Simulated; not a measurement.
Two G0W0 runs on ZrO2 (P2_1/c).

```xyz
12
Lattice="5.1462 0.0000 0.0000 0.0000 5.2082 0.0000 -0.8543 0.0000 5.2464" Properties=species:S:1:pos:R:3 pbc="T T T"
Zr    1.2393    0.2057    1.0928
Zr    3.4797    2.8098    1.5304
Zr    3.0526    5.0025    4.1536
Zr    0.8121    2.3984    3.7160
O     0.0657    1.7276    1.8084
O     4.6533    4.3317    0.8148
O     4.2261    3.4806    3.4380
O    -0.3614    0.8765    4.4316
O     1.9043    3.9421    2.5141
O     2.8147    1.3380    0.1091
O     2.3875    1.2661    2.7323
O     1.4772    3.8702    5.1373
```

The cell and positions come from the Crystallography Open Database and are kept as given unless a step says otherwise.

The first (start PBE, 4×4×4 mesh, 358 empty bands, screening to 108 eV, plasmon pole, PAW set soft_1 files; 1 × NVIDIA H100 80GB HBM3 (shared by 6 runs) with 3 threads of AMD EPYC 7R13 (Zen 3), shared host) gave, on its mesh: starting gap 3.71 eV, G0W0 gap 5.13 eV, RPA ε∞ (mean) 5.05, 1.7 min.

**Question.** The second changes files from PAW set soft_1 to hard PAW and frequency model from plasmon pole to contour deformation. What does it give?

It gave: starting gap 3.71 eV, G0W0 gap 5.14 eV, RPA ε∞ (mean) 5.05, 2.1 min. The G0W0 gap moves by +0.01 eV, −0.01 eV from the start and +0.02 eV from the correction. Σc changes by −0.05 eV at the valence top and −0.03 eV at the conduction bottom, and Σx − Vxc between them by +0.003 eV.

Limits: not at the basis limit; no spin-orbit coupling.

[Paths, hosts, dates, memory and timing lines, banners, echoed tables and standing remarks are left out of the program output.]

[Logs are printed without paths, hosts, clocks, repeated set-up lines and the standing remarks that a program may print on its own settings, such as how far it seeks lower states.]

[Runs of the session that timed out or met a known fault of the program may be left out.]

[Cells called generated may have been cut or substituted from an entry of the Crystallography Open Database or the Materials Project.]

[Hosts, paths, dates, database ids (printed as entryN), source tags and the programs' standing remarks are cut or masked in the printed files.]
